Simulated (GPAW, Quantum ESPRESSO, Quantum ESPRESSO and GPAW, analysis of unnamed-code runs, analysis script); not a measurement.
# Do two programs agree on Be_Al in AlP (F-43m)? (Quantum ESPRESSO and GPAW)

Aim: the levels of Be_Al in AlP (F-43m) from two independent programs, on the same model: a cell of 54 host atoms with 1 Al taken out and 1 Be put in. One script applies the same correction to both.

Main program and level: Quantum ESPRESSO and GPAW; two programs on one cell.

### Step 1. The structure

The cell holds 54 atoms: 26 Al, 27 P and 1 Be. Its edges and angles: a = 11.598 Å, b = 11.598 Å, c = 11.598 Å, α = 60.0°, β = 60.0°, γ = 60.0°. It derives from AlP (space group F-43m). Nearest the centre at fractional (0.333, 0.667, 0.667): Be35 at 0.00 Å, P30 at 2.37 Å, P34 at 2.37 Å, P18 at 2.37 Å, P36 at 2.37 Å, Al47 at 3.87 Å, Al51 at 3.87 Å, Al53 at 3.87 Å.

Coordinates:

```xyz
54
Lattice="0.0000 8.2014 8.2014 8.2014 0.0000 8.2014 8.2014 8.2014 0.0000" Properties=species:S:1:pos:R:3 pbc="T T T"
Al    0.0000    0.0000    0.0000
P     1.3669    1.3669    1.3669
Al    2.7338    2.7338    0.0000
P     4.1007    4.1007    1.3669
Al    5.4676    5.4676    0.0000
P     6.8345    6.8345    1.3669
Al    2.7338    0.0000    2.7338
P     4.1007    1.3669    4.1007
Al    5.4676    2.7338    2.7338
P     6.8345    4.1007    4.1007
Al    8.2014    5.4676    2.7338
P     9.5683    6.8345    4.1007
Al    5.4676    0.0000    5.4676
P     6.8345    1.3669    6.8345
Al    8.2014    2.7338    5.4676
P     9.5683    4.1007    6.8345
Al   10.9352    5.4676    5.4676
P    12.3020    6.8345    6.8345
Al    0.0000    2.7338    2.7338
P     1.3669    4.1007    4.1007
Al    2.7338    5.4676    2.7338
P     4.1007    6.8345    4.1007
Al    5.4676    8.2014    2.7338
P     6.8345    9.5683    4.1007
Al    2.7338    2.7338    5.4676
P     4.1007    4.1007    6.8345
Al    5.4676    5.4676    5.4676
P     6.8345    6.8345    6.8345
Al    8.2014    8.2014    5.4676
P     9.5683    9.5683    6.8345
Al    5.4676    2.7338    8.2014
P     6.8345    4.1007    9.5683
Al    8.2014    5.4676    8.2014
P     9.5683    6.8345    9.5683
Be   10.9352    8.2014    8.2014
P    12.3020    9.5683    9.5683
Al    0.0000    5.4676    5.4676
P     1.3669    6.8345    6.8345
Al    2.7338    8.2014    5.4676
P     4.1007    9.5683    6.8345
Al    5.4676   10.9352    5.4676
P     6.8345   12.3020    6.8345
Al    2.7338    5.4676    8.2014
P     4.1007    6.8345    9.5683
Al    5.4676    8.2014    8.2014
P     6.8345    9.5683    9.5683
Al    8.2014   10.9352    8.2014
P     9.5683   12.3020    9.5683
Al    5.4676    5.4676   10.9352
P     6.8345    6.8345   12.3020
Al    8.2014    8.2014   10.9352
P     9.5683    9.5683   12.3020
Al   10.9352   10.9352   10.9352
P    12.3020   12.3020   12.3020
```

The host's dielectric constants go in as inputs: 8.58 for the electrons alone, 10.80 with the ions, from a response run on this crystal (DFPT, PBEsol, ph.x of Quantum ESPRESSO) at that run's own cell.

The cell's shortest repeat is 11.6 Å.

### Step 2. Quantum ESPRESSO: the charge states

Each charge needs its own total energy at its own relaxed structure. The first state starts from small random displacements of the atoms near the defect, and the others from the structure of a charge already relaxed. A uniform background keeps charged cells neutral.

Method: Quantum ESPRESSO plane-wave DFT, PBEsol, GBRV 1.5 PBEsol potentials. One state in full; the table below says how the others differ.

pw.in reads:

```
&CONTROL
  calculation = 'relax'
  prefix = 'pwscf'
  outdir = './tmp'
  pseudo_dir = './pseudo'
  tprnfor = .true.
  disk_io = 'low'
  nstep = 70
  forc_conv_thr = 0.00097
  etot_conv_thr = 0.0001
/
&SYSTEM
  ibrav = 0
  nat = 54
  ntyp = 3
  ecutwfc = 40
  ecutrho = 324
  nbnd = 113
  occupations = 'fixed'
  tot_charge = -1
  nosym = .true.
/
&ELECTRONS
  conv_thr = 5d-08
  electron_maxstep = 100
  mixing_beta = 0.5
/
&IONS
  ion_dynamics = 'bfgs'
/
ATOMIC_SPECIES
Al    26.9815 al_pbesol_v1.uspp.F.UPF
P     30.9738 p_pbesol_v1.5.uspp.F.UPF
Be     9.0122 be_pbesol_v1.4.uspp.F.UPF
CELL_PARAMETERS angstrom
   0.0000000000    8.2013631476    8.2013631476
   8.2013631476    0.0000000000    8.2013631476
   8.2013631476    8.2013631476    0.0000000000
ATOMIC_POSITIONS crystal
Al     0.0000000000    0.0000000000    0.0000000000
P      0.0833333334    0.0833333334    0.0833333334
[... 14 atom lines left out ...]
Al     0.0000000000    0.6666666667    0.6666666667
P      0.0880983613    0.7462971104    0.7497746592
[... 4 atom lines left out ...]
Al     0.3333333333    0.0000000000    0.6666666667
[... 5 atom lines left out ...]
Al     0.3333333333    0.3333333333    0.6666666667
P      0.4135427123    0.4138986499    0.7540389680
[... 2 atom lines left out ...]
Al     0.3333333333    0.6666666667    0.3333333333
P      0.4188741316    0.7526772298    0.4167931041
Be     0.3335151851    0.6683118893    0.6698002867
P      0.4193763934    0.7483786562    0.7458086022
[... 10 atom lines left out ...]
Al     0.6666666667    0.3333333333    0.6666666667
[... 3 atom lines left out ...]
Al     0.6666666667    0.6666666667    0.3333333333
[... 1 atom line left out ...]
Al     0.6666666667    0.6666666667    0.6666666667
P      0.7500000000    0.7500000000    0.7500000000
K_POINTS crystal
1
0.25 0.25 0.25 1.0
```

pp_potential.in reads:

```
&INPUTPP
  prefix = 'pwscf'
  outdir = './tmp'
  filplot = 'potential.dat'
  plot_num = 11
/
&PLOT
  nfile = 1
  filepp(1) = 'potential.dat'
  iflag = 3
  output_format = 6
  fileout = 'potential.cube'
/
```

Run with:

```console
> OMP_NUM_THREADS=1 mpirun -n 8 pw.x -in pw.in > pw.out
> OMP_NUM_THREADS=1 mpirun -n 8 pp.x -in pp_potential.in > pp_potential.out
```

Output:

```text
[shortened: banners, details of potentials and solvers, and blank lines are left out]
     bravais-lattice index     =            0
     lattice parameter (alat)  =      21.9179  a.u.
     unit-cell volume          =    7445.3432 (a.u.)^3
     number of atoms/cell      =           54
     number of atomic types    =            3
     number of electrons       =       218.00
     number of Kohn-Sham states=          113
     kinetic-energy cutoff     =      40.0000  Ry
     charge density cutoff     =     324.0000  Ry
     scf convergence threshold =      5.0E-08
     mixing beta               =       0.5000
     number of iterations used =            8  plain     mixing
     energy convergence thresh.=      1.0E-04
     force convergence thresh. =      9.7E-04
     Exchange-correlation= SLA  PW   PSX  PSC
                           (   1   4  10   8   0   0   0)
     nstep                     =           70
     crystal axes: (cart. coord. in units of alat)
               a(1) = (   0.000000   0.707107   0.707107 )
[...]
total energy              =    -620.73277046 Ry
     estimated scf accuracy    <          1.7E-09 Ry
     iteration #  7     ecut=    40.00 Ry     beta= 0.50
[...]
k = 0.1768 0.1768 0.1768 ( 31782 PWs)   bands (ev):
   -93.1669  -6.5311  -5.9490  -5.6086  -5.6083  -5.5960  -5.3992  -5.3988
[...]
highest occupied, lowest unoccupied level (ev):     4.8869    6.9091
!    total energy              =    -620.73277046 Ry
     estimated scf accuracy    <          4.0E-10 Ry
[...]
convergence has been achieved in   7 iterations
     Forces acting on atoms (cartesian axes, Ry/au):
     atom    1 type  1   force =     0.00006827    0.00000645   -0.00003328
[...]
Total force =     0.002994     Total SCF correction =     0.000042
[...]
bfgs converged in  12 scf cycles and  11 bfgs steps
[...]
End of BFGS Geometry Optimization
     Final energy             =    -620.7327704642 Ry
[...]
ATOMIC_POSITIONS (crystal)
Al               0.0005398357       -0.0006280800       -0.0006136109
[...]
JOB DONE.
```

The job ended after 3.9 min (8 MPI ranks of AMD EPYC 9B45 (Zen 5), shared host; peak memory 4.1 GiB).

The runs, on 8 MPI ranks of AMD EPYC 9B45 (Zen 5), shared host:

```
charge  moment held (μB)                      k-points  occupations    outcome  force calls  largest force component (eV/Å)     time
    −1           no spin        one point at (¼, ¼, ¼)        fixed  converged           12                           0.019  3.9 min
    −1           no spin  2×2×2 shifted by half a step        fixed  converged            1                            0.13     64 s
     0                 1        one point at (¼, ¼, ¼)        fixed  converged            9                           0.021  9.9 min
     0                 1  2×2×2 shifted by half a step        fixed  converged            1                            0.16  2.1 min
```

### Step 3. GPAW: the charge states

Each charge needs its own total energy at its own relaxed structure. GPAW starts from the structures that Quantum ESPRESSO relaxed in the same cell. A uniform background keeps charged cells neutral.

Method: GPAW plane-wave PAW DFT, PBEsol. One state in full; the table below says how the others differ.

run.py reads:

```python
import numpy as np
from ase.io import read, write
from ase.parallel import parprint, world
from gpaw import GPAW, PW
from gpaw import setup_paths
from ase.optimize import BFGS

setup_paths.insert(0, '.')
atoms = read('POSCAR')
calc = GPAW(mode=PW(550),
            xc='PBEsol',
            kpts=[[0.25, 0.25, 0.25]],
            charge=-1,
            occupations={'name': 'fermi-dirac', 'width': 0.001},
            nbands=116,
            convergence={'density': 1e-05, 'forces': 0.001},
            maxiter=150,
            symmetry='off',
            txt='gpaw.txt')
atoms.calc = calc
opt = BFGS(atoms, trajectory='relax.traj', logfile='-')
done = opt.run(fmax=0.025, steps=80)
parprint('Converged:', done)
energy = atoms.get_potential_energy()
forces = atoms.get_forces()
parprint(f'Energy: {energy:.6f} eV, largest force {np.linalg.norm(forces, axis=1).max():.4f} eV/A')
calc.write('gs.gpw')
write('final.xyz', atoms)
for s in range(calc.get_number_of_spins()):
    parprint('Levels (eV), spin', s, calc.get_eigenvalues(kpt=0, spin=s)[-16:].round(3))
field = calc.get_electrostatic_potential()
if world.rank == 0:
    np.save('potential.npy', field)
field = calc.get_pseudo_density()
if world.rank == 0:
    np.save('density.npy', field)
```

POSCAR reads:

```
Al P  Al P  Al P  Al P  Al P  Al P  Al P  Al P  Al P  Al P  Al P  Al P  Al P  Al P  Al P  Al P  Al P  Be P  Al P  Al P  Al P  Al P  Al P  Al P  Al P  Al P  Al P 
 1.0000000000000000
     0.0000000000000000    8.2013631478790092    8.2013631478790092
     8.2013631478790092    0.0000000000000000    8.2013631478790092
     8.2013631478790092    8.2013631478790092    0.0000000000000000
 Al  P   Al  P   Al  P   Al  P   Al  P   Al  P   Al  P   Al  P   Al  P   Al  P   Al  P   Al  P   Al  P   Al  P   Al  P   Al  P   Al  P   Be  P   Al  P   Al  P   Al  P   Al  P   Al  P   Al  P   Al  P   Al  P   Al  P  
   1   1   1   1   1   1   1   1   1   1   1   1   1   1   1   1   1   1   1   1   1   1   1   1   1   1   1   1   1   1   1   1   1   1   1   1   1   1   1   1   1   1   1   1   1   1   1   1   1   1   1   1   1   1
Direct
  0.0005398357194334 -0.0006280799543736 -0.0006136109309100
  0.0836152308403613  0.0832419149127094  0.0833264583887626
[... 2 atom lines left out ...]
  0.0027377964514757 -0.0059044277314090  0.6682158777204976
[... 11 atom lines left out ...]
  0.0028856719459088  0.6683279966226970  0.6685289404881293
  0.0983204867105034  0.7453850164697189  0.7457682015990545
[... 4 atom lines left out ...]
  0.3351549238558023 -0.0065374172686917  0.6681553322870044
[... 5 atom lines left out ...]
  0.3350951479205517  0.3357536331317303  0.6686706417778875
  0.4123303023796147  0.4306387281030015  0.7461404671532766
  0.3352283004230510  0.6682628711476404 -0.0064832006985016
[... 1 atom line left out ...]
  0.3354321219961563  0.6686748615386415  0.3360197067487106
  0.4128053569612332  0.7457849443273232  0.4312691495475527
  0.3331098617931770  0.6655722998974504  0.6661755763243803
  0.4117421521235029  0.7442577187880161  0.7443944949897736
[... 16 atom lines left out ...]
  0.6608239553145039  0.6681301835396731  0.6680787065438496
  0.7509773182674743  0.7491793564464791  0.7492258298168472
```

Run with:

```console
> gpaw-setup -f PBEsol Al Be P
> OMP_NUM_THREADS=1 mpirun -n 8 gpaw python run.py > stdout
```

Output:

```text
[shortened: banners, details of potentials and solvers, and blank lines are left out]
Input parameters:
  mode=PW(ecut=550.0),
  charge=-1,
  convergence={'density': 1e-05, 'forces': 0.001},
  kpts=KPoints(kpts=array([[0.25, 0.25, 0.25]])),
  maxiter=150,
  nbands=116,
  occupations=Occupations(name='fermi-dirac', width=0.001),
  symmetry=Symmetry(point_group=False, time_reversal=False),
  xc=XC(name='PBEsol')
Atoms  # Å, Bohr magnetons
|    | symbol |         x |         y |         z |    initial magnetic moments |
|  0 |     Al | -0.010184 | -0.000605 | -0.000724 | ( 0.0000,  0.0000,  0.0000) |
[...]
Unit cell  # Å
| periodic |        x |        y |        z |   lengths |    angles |
|      yes | 0.000000 | 8.201363 | 8.201363 | 11.598479 | 60.000000 |
|      yes | 8.201363 | 0.000000 | 8.201363 | 11.598479 | 60.000000 |
|      yes | 8.201363 | 8.201363 | 0.000000 | 11.598479 | 60.000000 |
Number of symmetries: 1
[...]
Fermi level: 5.551
[...]
| band index |      eig [eV] | occ [0-2] |
|          0 |        -7.265 |     2.000 |
[...]
Gap: 2.023 eV
[...]
Forces  # eV/Ang
|        x |        y |        z |
|  0.00141 | -0.00017 | -0.00120 |  # Al   0
[...]
SCF iterations
|iter     | |      energy | eigst |  dens |force |
[...]
Converged in 8 steps
[...]
Energy contributions relative to reference atoms: (reference = -422484.924493)
Energy contributions:
  Kinetic:         401.263099
  Coulomb:        -338.713031
  Zero:             -0.518400
  External:          0.000000
  Xc:             -347.249367
  Entropy:          -0.000000
[...]
Free energy:    -285.217699
  Extrapolated:   -285.217699
[...]
Fermi level: 5.551
[...]
| band index |      eig [eV] | occ [0-2] |
|          0 |        -7.265 |     2.000 |
[...]
Gap: 2.021 eV
[...]
Forces  # eV/Ang
|        x |        y |        z |
| -0.00030 |  0.00093 |  0.00073 |  # Al   0
[key lines of the parts left out:]
dipole moment: (160.960519, -29.275196, -29.558849)  # |e|*Ang
```

The runs, on 8 MPI ranks of AMD EPYC 9B45 (Zen 5), shared host:

| charge | moment held (μB) | k-points | occupations | outcome | force calls | largest force component (eV/Å) |
| --- | --- | --- | --- | --- | --- | --- |
| −1 | no spin | one point at (¼, ¼, ¼) | 0.001 eV wide | converged | 3 | 0.012 |
| −1 | no spin | 2×2×2 shifted by half a step | 0.001 eV wide | converged | 1 | 0.12 |
| 0 | 1 | one point at (¼, ¼, ¼) | 0.001 eV wide | converged | 3 | 0.012 |
| 0 | 1 | 2×2×2 shifted by half a step | 0.001 eV wide | converged | 1 | 0.16 |

### Step 4. Corrections

A charged cell interacts with its periodic copies and the background. The energy of a point charge, screened by the host's static dielectric constant, removes the leading part. The potential at far atoms (Gaussian weight of 0.7 Å), less the host's and less the model's, gives a shift, which enters times the charge. Each program has its own host run, band edges and elemental references.

Quantum ESPRESSO, by state, in eV:

```
charge  moment (μB)  energy over the host, electrons at the valence top  point-charge term  shift at far sites  its spread  correction
    −1            0                                            -290.134              0.186              -0.031       0.016       0.217
     0            1                                            -289.966              0.000              -0.106       0.017       0.000
```

GPAW, by state, in eV:

```csv
charge,moment (μB),"energy over the host, electrons at the valence top",point-charge term,shift at far sites,its spread,correction
−1,0,1.595,0.186,-0.032,0.016,0.218
0,1,1.732,0.000,-0.102,0.016,0.000
```

### Step 5. Side by side

Gap and levels in eV, each from its own valence top; in brackets without the correction:

```
         program    gap          (0/−1)
Quantum ESPRESSO  1.450  0.048 (-0.169)
            GPAW  1.446  0.081 (-0.137)
```

Formation energies in eV, Fermi level at the valence top, the exchanged atoms taken from or given to their elements:

```
charge  Quantum ESPRESSO   GPAW  difference
     0             1.658  1.616      -0.042
    −1             1.706  1.697      -0.009
```

### Step 6. Outcome

| Item | Value |
| --- | --- |
| difference in the gap | 0.004 eV |
| largest difference in a level | 0.033 eV |
| largest difference in a formation energy | 0.042 eV |

**Reading.** The corrected levels differ by at most 0.033 eV, the gaps by 0.004 eV and the formation energies by 0.042 eV. Quantum ESPRESSO gives (0/−1) at 0.05 eV from the valence top, in doubt (see the remarks), in a gap of 1.45 eV (charges −1 to 0 were run). GPAW gives (0/−1) at 0.08 eV from the valence top, in doubt (see the remarks), in a gap of 1.45 eV (charges −1 to 0 were run). From the first structures the second relaxations gained under 0.001 eV. The remarks that follow take the numbers of Quantum ESPRESSO. (0/−1) stands at 0.05 eV corrected and at -0.06 eV with the shift of the neutral cell alone; the second value is within 0.25 eV of a band edge or past it. The correction assumes a bound carrier. (0/−1) lies within 0.15 eV of a band edge, inside the error of the method. At charge 0 the farther half of the atoms holds 41 % of the site moments, so the unpaired carrier is spread over the cell. At charge 0 the lowest empty level stands within 0.1 eV of the host's valence top or under it, so that hole isn't clearly bound. At the relaxations' single k-point the defect-free supercell missed the unit cell's energy by 0.09 eV an atom, so the energies were taken again on a 2×2×2 mesh, where forces reach 0.16 eV/Å: the structures are not quite minima there. Under P-rich conditions the lowest formation energy of the charges run is negative for Fermi levels from 0.56 to 1.45 eV. The foreign element is taken from its own standard phase; compounds that it forms with the host's elements would lower its chemical potential, for oxides and fluorides by several eV, and raise these energies as much. Core time for the states listed: 2.3 h with Quantum ESPRESSO, the first from displaced ideal sites and the others chained to it, on shared hosts. Agreement tests the programs, not the model: both share the functional, the cell, the sampling and the correction. What this leaves open: PBEsol makes the gap too small and tends to spread out bound carriers; force components of up to 0.16 eV/Å remain in a run at the final settings.

[Logs are printed without paths, hosts, clocks, repeated set-up lines and the standing remarks that a program may print on its own settings, such as how far it seeks lower states.]

[Hosts, paths, dates, database ids (printed as entryN), source tags and the programs' standing remarks are cut or masked in the printed files.]

[Where a table of states has a column of steps, it counts the stored structures, which are thinned; the runs took as many ionic steps or more.]

[For some hosts the program warned that the k-mesh of the response run may be too coarse for force constants and the static dielectric constant; such warnings are not shown here.]

[This study's Quantum ESPRESSO runs used version 7.5.]
